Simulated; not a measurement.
# Collinear magnetic orders of AlCr2

Does AlCr2 prefer parallel or opposed moments?

Program: an electronic-structure code. Level of theory: PBEsol; plane-wave spin-polarised DFT, collinear, default PAW files, self-consistent single point. Results are calculated unless marked as measured.

### 1. The starting structure

It takes space group I4/mmm (No. 139, tetragonal). The conventional cell has a = 2.931 Å, b = 2.931 Å, c = 8.626 Å, α = 90.00°, β = 90.00°, γ = 90.00°. Al has 10 Cr at 2.61 to 2.72 Å nearest. Cr has 4 Cr at 2.36 Å and 5 Al at 2.61 to 2.72 Å nearest. Farther neighbours are not listed.

### 2. Order 1, typed as ferro ++

The first start has every moment pointing the same way.

The input, input.yaml:

```yaml
crystal:
  lattice:
    - [-1.465389668, 1.465389668, 4.3128422586]
    - [1.465389668, -1.465389668, 4.3128422586]
    - [1.465389668, 1.465389668, -4.3128422586]
  atoms:
    - { symbol: Al, position: [0.0, 0.0, 0.0] }
    - { symbol: Cr, position: [0.31549273, 0.31549273, 0.0], spin: 2.5 }
    - { symbol: Cr, position: [0.68450727, 0.68450727, 0.0], spin: 2.5 }
magnetization:
  spin_polarized: true
kpoints:
  mp_grid: { grid: [16, 16, 16] }
hamiltonian:
  xc: pbesol
scf:
  occupations: { method: fermi_dirac, width: 0.1 }
  lower_state_search: "off"
checkpoint:
  write: ground.run
  compress: false
  write_wavefunctions: false
  write_every: 100000
```

On the command line:

```sh
$ dft run input.yaml --threads 4 --pin off --max-ram 15360MiB --backend cpu --events-out ev --progress --plain --runs-dir out
```

Numbers of over 12 decimals in the logs are rounded to 6 here.

The log of the run:

```text
basis.fft_grid_basis auto: the FFT boxes are laid along the combinations [[1, 0, 1], [0, 1, 1], [0, 0, 1]] of the cell's own vectors, 2.931, 2.931 and 4.785 Å long. The dense box has 20×20×32 points. Along the cell's own vectors, as sized, it would have 32×32×32, 2.56 times as many. Of the 16 symmetry operations that the crystal satisfies within crystal.symmetry.tolerance (time reversal apart; of a slab, those that k [...]
Engine: dft, aarch64-unknown-linux-gnu
Pseudopotentials: kind: paw
Pseudopotential: Al, paw, valence charge 3, recommended cutoff 420 eV (normal), Al.paw
Pseudopotential: Cr, paw, valence charge 14, recommended cutoff 420 eV (normal), Cr.paw
Functional definition: PBEsol
  exchange = pbesol_x
  correlation = pbesol_c
Crystal: 3 atoms, lattice volume = 37.045 Å³
Basis set: ecut = 420 eV, 699 PW (Γ), FFT grids on a1+a3, a2+a3, a3
Bands: 22, of which v1, the nominal top of the filled ones, is band 16 counted from 1 (15 counted from 0)
Symmetry: 16 space group operations
Space group: I4/mmm (ITA 139), of the structure as read, at distance tolerance 3.3e-5 Å
Magnetic group: BNS 139.531 (UNI 1191), of the structure as read, at distance tolerance 3.3e-5 Å
k-points: 349 of 4096
Non-local potential: Al, projectors of the file, l = 0: 2, l = 1: 2, l = 2: 1
Non-local potential: Cr, projectors of the file, l = 0: 3, l = 1: 2, l = 2: 3, l = 3: 1
PAW form: soft (Blöchl's): semilocal exchange-correlation on the pseudo side does not see the compensation charge
PAW frozen core: Al, regenerated for the run's functional, and the local potential with it (the file was generated under x = pbe(κ = 0.804, μ = 0.219515), c = pbe(β = 0.066725))
PAW frozen core: Cr, regenerated for the run's functional, and the local potential with it (the file was generated under x = pbe(κ = 0.804, μ = 0.219515), c = pbe(β = 0.066725))
PAW one-centre angular grid: Al, 110 points (default); XC on 64 Gauss nodes
PAW one-centre angular grid: Cr, 590 points (default); XC on 64 Gauss nodes
Initial density: superposition of atomic densities (chi_scale 0.1, normalization cell)
Starting moments: Σ|m| = 5 μB on 2 of 3 sites
Initial wavefunctions: pseudopotential atomic-orbital guess
Functional: x = pbesol(κ = 0.804, μ = 0.123457), c = pbesol(β = 0.046)
SCF iter   1: F=—  HF=-7225.384696 eV  |F-HF|=—  |Δ(HF+E_count)|=         —  Δρ=2.39e-1 (↑2.39e-1 ↓6.32e-2)  dr2=1.56e1  dr2_m=6.54e0  M=1.598 μB ∫|m|=1.737 μB  β_m=0.30  ethr=3.10e-3  ⟨swp⟩=3.9  Hψ=56581  notcnv=0
preconditioner: auto → Kerker (q_TF=auto, 2.648 Å⁻¹)  [metal: Δε(μ)=0.004 eV  Ē_g=6.235 eV  σ=0.100 eV  W_gap=0.01  n_scr=10 (ndim 8)  ℏωp=23.6 eV  f_vac=0.000  D(μ)=1.98/eV (n_scr^D=24)]
spin=Collinear: Kerker preconditioning applied to the charge; magnetization (m = ρ↑ − ρ↓) channel mixes plain (no charge-response kernel on spin).
SCF iter   2: F=—  HF=-7223.057610 eV  |F-HF|=—  |Δ(HF+E_count)|=    2.33e0  Δρ=1.32e-1 (↑1.32e-1 ↓7.07e-2)  dr2=2.52e0  dr2_m=3.19e0  M=1.513 μB ∫|m|=1.665 μB  β_m=0.30  ethr=3.10e-3  ⟨swp⟩=2.4  Hψ=35901  notcnv=0  defer=252
SCF iter   3: F=—  HF=-7222.832091 eV  |F-HF|=—  |Δ(HF+E_count)|=   2.26e-1  Δρ=7.58e-2 (↑7.18e-2 ↓7.58e-2)  dr2=3.40e-1  dr2_m=1.76e0  M=1.373 μB ∫|m|=1.531 μB  β_m=0.30  ethr=3.10e-3  ⟨swp⟩=2.8  Hψ=30877  notcnv=0  defer=74
SCF iter   4: F=—  HF=-7222.938286 eV  |F-HF|=—  |Δ(HF+E_count)|=   1.06e-1  Δρ=6.40e-2 (↑6.40e-2 ↓5.58e-2)  dr2=2.79e-2  dr2_m=1.22e0  M=1.145 μB ∫|m|=1.293 μB  β_m=0.30  ethr=1.10e-3  ⟨swp⟩=2.7  Hψ=31046  notcnv=0  defer=9
SCF iter   5: F=—  HF=-7223.055055 eV  |F-HF|=—  |Δ(HF+E_count)|=   1.17e-1  Δρ=4.96e-2 (↑4.67e-2 ↓4.96e-2)  dr2=1.91e-2  dr2_m=7.85e-1  M=0.995 μB ∫|m|=1.131 μB  β_m=0.30  ethr=8.99e-5  ⟨swp⟩=2.0  Hψ=28701  notcnv=0  defer=9
SCF iter   6: F=—  HF=-7223.125592 eV  |F-HF|=—  |Δ(HF+E_count)|=   7.05e-2  Δρ=4.09e-2 (↑4.09e-2 ↓3.81e-2)  dr2=3.24e-3  dr2_m=5.29e-1  M=0.861 μB ∫|m|=0.982 μB  β_m=0.30  ethr=6.16e-5  ⟨swp⟩=2.0  Hψ=29069  notcnv=0
SCF iter   7: F=—  HF=-7223.184343 eV  |F-HF|=—  |Δ(HF+E_count)|=   5.88e-2  Δρ=3.32e-2 (↑3.32e-2 ↓3.16e-2)  dr2=1.02e-3  dr2_m=3.56e-1  M=0.754 μB ∫|m|=0.860 μB  β_m=0.30  ethr=1.04e-5  ⟨swp⟩=2.2  Hψ=22751  notcnv=0
SCF iter   8: F=—  HF=-7223.224158 eV  |F-HF|=—  |Δ(HF+E_count)|=   3.98e-2  Δρ=2.69e-2 (↑2.65e-2 ↓2.69e-2)  dr2=8.61e-5  dr2_m=2.42e-1  M=0.663 μB ∫|m|=0.757 μB  β_m=0.30  ethr=3.29e-6  ⟨swp⟩=2.1  Hψ=26613  notcnv=0
Mixer restart at iter 8: flushing history
spin-set hold released at iteration 8 (site moments contracting): the magnetisation degrees of freedom join the quasi-Newton model from the next iteration; the mixer history was flushed
SCF iter   9: F=—  HF=-7223.251289 eV  |F-HF|=—  |Δ(HF+E_count)|=   2.71e-2  Δρ=2.22e-2 (↑2.21e-2 ↓2.22e-2)  dr2=3.33e-5  dr2_m=1.67e-1  M=0.585 μB ∫|m|=0.667 μB  β_m=0.44  ethr=2.78e-7  ⟨swp⟩=2.9  Hψ=29011  notcnv=0
SCF iter  10: F=—  HF=-7223.308864 eV  |F-HF|=—  |Δ(HF+E_count)|=   5.76e-2  Δρ=8.86e-3 (↑7.79e-3 ↓8.86e-3)  dr2=4.54e-4  dr2_m=2.35e-2  M=0.296 μB ∫|m|=0.336 μB  β_m=0.74  ethr=1.08e-7  ⟨swp⟩=3.6  Hψ=36699  notcnv=0
SCF iter  11: F=—  HF=-7223.321867 eV  |F-HF|=—  |Δ(HF+E_count)|=   1.30e-2  Δρ=2.32e-3 (↑2.32e-3 ↓1.29e-3)  dr2=6.69e-4  dr2_m=1.01e-3  M=0.092 μB ∫|m|=0.105 μB  β_m=0.86  ethr=1.08e-7  ⟨swp⟩=3.1  Hψ=36023  notcnv=0
SCF iter  12: F=—  HF=-7223.322976 eV  |F-HF|=—  |Δ(HF+E_count)|=   1.11e-3  Δρ=1.38e-3 (↑6.96e-4 ↓1.38e-3)  dr2=4.40e-4  dr2_m=2.88e-4  M=0.050 μB ∫|m|=0.056 μB  β_m=0.91  ethr=1.08e-7  ⟨swp⟩=2.6  Hψ=30345  notcnv=0
SCF iter  13: F=—  HF=-7223.323335 eV  |F-HF|=—  |Δ(HF+E_count)|=   3.59e-4  Δρ=3.80e-4 (↑2.10e-4 ↓3.80e-4)  dr2=1.19e-5  dr2_m=2.91e-5  M=-0.009 μB ∫|m|=0.011 μB  β_m=0.94  ethr=1.08e-7  ⟨swp⟩=2.5  Hψ=29035  notcnv=0
SCF iter  14: F=—  HF=-7223.323350 eV  |F-HF|=—  |Δ(HF+E_count)|=   1.57e-5  Δρ=5.22e-5 (↑5.22e-5 ↓3.23e-5)  dr2=1.84e-7  dr2_m=5.88e-7  M=-0.001 μB ∫|m|=0.001 μB  β_m=0.97  ethr=3.85e-8  ⟨swp⟩=2.1  Hψ=22975  notcnv=0
iter 15 did not close the SCF: its close was put off for a magnetic moment that had not settled (scf_convergence_deferred on its scf_iter line)
SCF iter  15: F=-7223.323351 eV  HF=-7223.323351 eV  |F-HF|=2.45e-8  |Δ(HF+E_count)|=   4.14e-7  Δρ=9.31e-6 (↑9.31e-6 ↓2.44e-6)  dr2=2.54e-8  dr2_m=9.77e-9  M=-0.000 μB ∫|m|=0.000 μB  β_m=0.95  ethr=3.23e-10  ⟨swp⟩=3.0  Hψ=31962  notcnv=0
iter 16 did not close the SCF: its close was put off for a magnetic moment that had not settled (scf_convergence_deferred on its scf_iter line)
SCF iter  16: F=-7223.323351 eV  HF=-7223.323351 eV  |F-HF|=6.33e-10  |Δ(HF+E_count)|=   2.10e-9  Δρ=1.68e-6 (↑5.05e-7 ↓1.68e-6)  dr2=1.02e-9  dr2_m=2.04e-10  M=-0.000 μB ∫|m|=0.000 μB  β_m=0.98  ethr=8.19e-11  ⟨swp⟩=1.0  Hψ=44525  notcnv=0
SCF iter  17: F=-7223.323351 eV  HF=-7223.323351 eV  |F-HF|=4.64e-11  |Δ(HF+E_count)|=  4.18e-11  Δρ=2.83e-7 (↑1.66e-7 ↓2.83e-7)  dr2=4.13e-11  dr2_m=2.93e-12  M=-0.000 μB ∫|m|=0.000 μB  ethr=3.28e-12  ⟨swp⟩=1.0  Hψ=38753  notcnv=0
WARN: the starting moments were not kept: the SCF closed with an absolute magnetisation of 3.6e-6 μB, where they sum to 5 μB in size (2 sites). That is at most 0.1 of that sum. Measured as dr2_m measures the in/out step, that magnetisation stands 4.8e-12 eV from none, at or under the dr2_threshold of 1.0e-7 eV: it is no larger than a step whose dr2_m would equal this threshold. The system may hold no moment; this SCF [...]
SCF 1 converged in 17 iterations: F = -7223.323351 eV  dr2 = 4.13e-11
  greatest PAW one-centre occupation: 1.000 electrons in one spin orbital (limit 2), on the Cr atom at site 2 (counted from 0), in its partial waves of l = 0
SCF converged after 17 iterations
Magnetization: -0.0000 μB (15.5000 up, 15.5000 down)
Absolute magnetization: 0.0000 μB (∫|ρ↑−ρ↓|, with the PAW one-centre terms)
Spin contamination: 0.0000 ħ² per cell (⟨S²⟩ above its minimum at these occupations)
Per-site moments (μB) at R_I (Å): [(4.050016978906039e-7, 1.077850), (-1.3965658815800478e-6, 0.973646), (-1.3965658814995007e-6, 0.973646)]
Free energy (F): -7223.323351 eV
Harris-Foulkes:  -7223.323351 eV  (|F-HF|=4.64e-11)
Internal energy: -7223.241665 eV  (E = F + TS)
E sigma→0 (E₀):  -7223.282508 eV
Entropy (-TS):   -0.081686 eV (-27.229 meV/atom)
Fermi energy:    15.315312 eV
--- Per-component energies (eV) ---
  E_band       = -359.947443
  E_kinetic    = 715.052124
  E_local      = -3422.814550  (includes V_loc(G=0)·N_el)
  E_nonlocal   = 172.841921
  E_hartree    = 1523.656331
  E_xc         = -318.948170
  E_vxc        = -387.352817  (∫ρ·V_xc dr)
  E_paw        = -2791.238294  (= ΣΔE_a)
  E_vpaw       = -484.987903  (= ΣTr[D̂ρ^β])
  E_aug_tail   = 0.000697  (compensation charges beyond the density's cutoff)
  E_ewald      = -3102.130862
  E_core_change = 0.339138  (= ΣΔE_core)
  E_smearing   = -0.081686  (= −TS)
  E_closure    = 0.000000  (closes the sum)
  Σ components = -7223.323351   (vs F -7223.323351, Δ=0.00e0)
```

Run time: 14 s. Hardware: 4 threads of Arm Neoverse V1, shared host; peak memory 0.62 GiB; 51 s of CPU time.

In the SCF lines HF is the Harris–Foulkes energy and dr2 the Hartree energy of the density residual, in eV; the loop may stop once dr2 is under the threshold and the program's other checks hold. Hψ counts applications of the Hamiltonian.

The site moment vanishes on all atoms.

The run ends non-magnetic by the rule used here (no moment over 0.15 μB; the largest is 0.000).

### 3. Run 2 (antiferro +−)

Now an order with opposed moments, at the same cutoff and smearing.

Edit input.yaml of step 2 so:

```diff
@@ -8,3 +8,3 @@
     - { symbol: Cr, position: [0.31549273, 0.31549273, 0.0], spin: 2.5 }
-    - { symbol: Cr, position: [0.68450727, 0.68450727, 0.0], spin: 2.5 }
+    - { symbol: Cr, position: [0.68450727, 0.68450727, 0.0], spin: -2.5 }
 magnetization:
```

The log of the run:

```text
[...]
Crystal: 3 atoms, lattice volume = 37.045 Å³
Basis set: ecut = 420 eV, 699 PW (Γ), FFT grids on a1+a3, a2+a3, a3
Bands: 22, of which v1, the nominal top of the filled ones, is band 16 counted from 1 (15 counted from 0)
Symmetry: 8 space group operations
[...]
k-points: 349 of 4096 (time reversal used)
[...]
Starting moments: Σ|m| = 5 μB on 2 of 3 sites
Starting magnetic order: antiferromagnet; an inversion exchanges its spin sublattices: spin-degenerate at every k-point
[...]
SCF iter   1: F=—  HF=-7225.980889 eV  |F-HF|=—  |Δ(HF+E_count)|=         —  Δρ=1.48e-1 (↑1.48e-1 ↓1.48e-1)  dr2=1.44e1  dr2_m=3.89e0  M=0.000 μB ∫|m|=2.587 μB  β_m=0.30  ethr=3.10e-3  ⟨swp⟩=3.9  Hψ=58302  notcnv=0
[...]
SCF iter  22: F=-7223.323351 eV  HF=-7223.323351 eV  |F-HF|=2.67e-9  |Δ(HF+E_count)|=   6.52e-9  Δρ=1.50e-6 (↑1.27e-6 ↓1.50e-6)  dr2=2.84e-9  dr2_m=1.37e-11  M=-0.000 μB ∫|m|=0.000 μB  ethr=4.21e-11  ⟨swp⟩=1.0  Hψ=44486  notcnv=0
[...]
SCF 1 converged in 22 iterations: F = -7223.323351 eV  dr2 = 2.84e-9
[...]
SCF converged after 22 iterations
Magnetization: -0.0000 μB (15.5000 up, 15.5000 down)
Absolute magnetization: 0.0000 μB (∫|ρ↑−ρ↓|, with the PAW one-centre terms)
[...]
Per-site moments (μB) at R_I (Å): [(1.5606618727524122e-7, 1.077850), (-6.7521423707019755e-6, 0.973646), (2.1184724603026523e-7, 0.973646)]
Free energy (F): -7223.323351 eV
[...]
Internal energy: -7223.241665 eV  (E = F + TS)
E sigma→0 (E₀):  -7223.282508 eV
Entropy (-TS):   -0.081686 eV (-27.229 meV/atom)
Fermi energy:    15.315332 eV
[...]
```

Wall time 30 s (4 threads); peak memory 0.76 GiB.

The site moment vanishes on all atoms.

The run ends non-magnetic by the rule used here (no moment over 0.15 μB; the largest is 0.000).

### 4. Start 3: antiferro q=(0,0,1/2) +−−+

Wavevectors q are in fractions of the reciprocal vectors of the first cell as typed.

This order needs a doubled cell of 6 atoms.

input.yaml, the sections that differ from step 3:

```yaml
crystal:
  lattice:
    - [-1.465389668, 1.465389668, 4.3128422586]
    - [1.465389668, -1.465389668, 4.3128422586]
    - [2.930779336, 2.930779336, -8.6256845172]
  atoms:
    - { symbol: Al, position: [0.0, 0.0, 0.0] }
    - { symbol: Al, position: [0.0, 0.0, 0.5] }
    - { symbol: Cr, position: [0.31549273, 0.31549273, 0.0], spin: 2.5 }
    - { symbol: Cr, position: [0.31549273, 0.31549273, 0.5], spin: -2.5 }
    - { symbol: Cr, position: [0.68450727, 0.68450727, 0.0], spin: -2.5 }
    - { symbol: Cr, position: [0.68450727, 0.68450727, 0.5], spin: 2.5 }
kpoints:
  mp_grid: { grid: [16, 16, 8] }
# magnetization, hamiltonian, scf, checkpoint: as in step 3
```

The log of the run:

```text
[...]
Crystal: 6 atoms, lattice volume = 74.090 Å³
Basis set: ecut = 420 eV, 1421 PW (Γ), FFT grids on a1+a2+a3, a2, −a1+a2
Bands: 44, of which v1, the nominal top of the filled ones, is band 31 counted from 1 (30 counted from 0)
[... 1 set-up line as in the run before ...]
[...]
k-points: 333 of 2048
[...]
Starting moments: Σ|m| = 10 μB on 4 of 6 sites
[...]
Per-site moments (μB) at R_I (Å): [(4.7816281767126067e-17, 1.077850), (-4.781628168590723e-17, 1.077850), (2.0854896311517124e-6, 0.973646), (-2.0854896311517124e-6, 0.973646), (-2.0854896309429582e-6, 0.973646), (2.0854896309429586e-6, 0.973646)]
Free energy (F): -14446.646768 eV
[...]
Internal energy: -14446.483396 eV  (E = F + TS)
E sigma→0 (E₀):  -14446.565082 eV
Entropy (-TS):   -0.163372 eV (-27.229 meV/atom)
Fermi energy:    15.315307 eV
[...]
[key lines of the parts left out:]
SCF converged after 21 iterations
Magnetization: 0.0000 μB (31.0000 up, 31.0000 down)
```

Elapsed: 38 s, on 4 threads; peak memory 1.3 GiB; 2.5 min of CPU time.

The site moment vanishes on all atoms.

The run ends non-magnetic by the rule used here (no moment over 0.15 μB; the largest is 0.000).

### 5. Run 4 (antiferro q=(0,1/2,0) +−+−)

The density is converged from the given moments; the state reached depends on that start.

The cell is doubled to 6 atoms to hold this order.

This run holds the same structure in another cell (b 4.785 → 9.570 Å, c 9.570 → 4.785 Å).

input.yaml, the sections that differ from step 4:

```yaml
crystal:
  lattice:
    - [-1.465389668, 1.465389668, 4.3128422586]
    - [2.930779336, -2.930779336, 8.6256845172]
    - [1.465389668, 1.465389668, -4.3128422586]
  atoms:
    - { symbol: Al, position: [0.0, 0.0, 0.0] }
    - { symbol: Al, position: [0.0, 0.5, 0.0] }
    - { symbol: Cr, position: [0.31549273, 0.157746365, 0.0], spin: 2.5 }
    - { symbol: Cr, position: [0.31549273, 0.657746365, 0.0], spin: -2.5 }
    - { symbol: Cr, position: [0.68450727, 0.342253635, 0.0], spin: 2.5 }
    - { symbol: Cr, position: [0.68450727, 0.842253635, 0.0], spin: -2.5 }
kpoints:
  mp_grid: { grid: [16, 8, 16] }
# magnetization, hamiltonian, scf, checkpoint: as in step 4
```

The log of the run:

```text
[...]
Crystal: 6 atoms, lattice volume = 74.090 Å³
Basis set: ecut = 420 eV, 1423 PW (Γ), FFT grids on a1+a3, a2+2a3, a3
Bands: 44, of which v1, the nominal top of the filled ones, is band 31 counted from 1 (30 counted from 0)
Symmetry: 4 space group operations
[...]
k-points: 554 of 2048
[...]
Starting moments: Σ|m| = 10 μB on 4 of 6 sites
[...]
Per-site moments (μB) at R_I (Å): [(-1.3874623112326365e-16, 1.077850), (1.387462056786327e-16, 1.077850), (9.975680216046527e-7, 0.973646), (-9.975680216046527e-7, 0.973646), (9.97568021668799e-7, 0.973646), (-9.975680216687991e-7, 0.973646)]
Free energy (F): -14446.646702 eV
[...]
Internal energy: -14446.483330 eV  (E = F + TS)
E sigma→0 (E₀):  -14446.565016 eV
Entropy (-TS):   -0.163372 eV (-27.229 meV/atom)
Fermi energy:    15.315311 eV
[...]
[key lines of the parts left out:]
SCF converged after 20 iterations
Magnetization: 0.0000 μB (31.0000 up, 31.0000 down)
```

Wall time 57 s (4 threads); peak memory 1.9 GiB; 3.7 min of CPU time.

The run ends non-magnetic by the rule used here (no moment over 0.15 μB; the largest is 0.000).

### 6. Summary of results

```json
{
 "lowest state found": "non-magnetic",
 "starts that kept a moment": "0 of 4"
}
```

None of the 4 starts keeps a moment, so these runs find no magnetism at this level; orders in larger cells may still exist. The runs' energies spread over 0.011 meV an atom.

Caveats: Only free energies at a smearing of 0.1 eV are compared; with states at the Fermi level the differences shift at zero width. Only 1 distinct collinear end states were compared; further patterns, canted and longer-period orders are not in the ranking. The cell is a computed entry of a database, at its computed volume; whether it is the phase that this substance takes at low temperature was not checked, so the results belong to this structure alone. The program's own search for lower states was off in the run that this rests on.

[Logs and program files are shortened in this print: banners, set-up blocks, solver, clock and traceback lines can be left out without a mark of their own.]

[Logs are printed without paths, hosts, clocks, repeated set-up lines and the standing remarks that a program may print on its own settings, such as how far it seeks lower states.]

[Hosts, paths, dates, database ids (printed as entryN), source tags and the programs' standing remarks are cut or masked in the printed files.]

[Where a cell is said to come from a database of computed structures, the database is the Materials Project.]
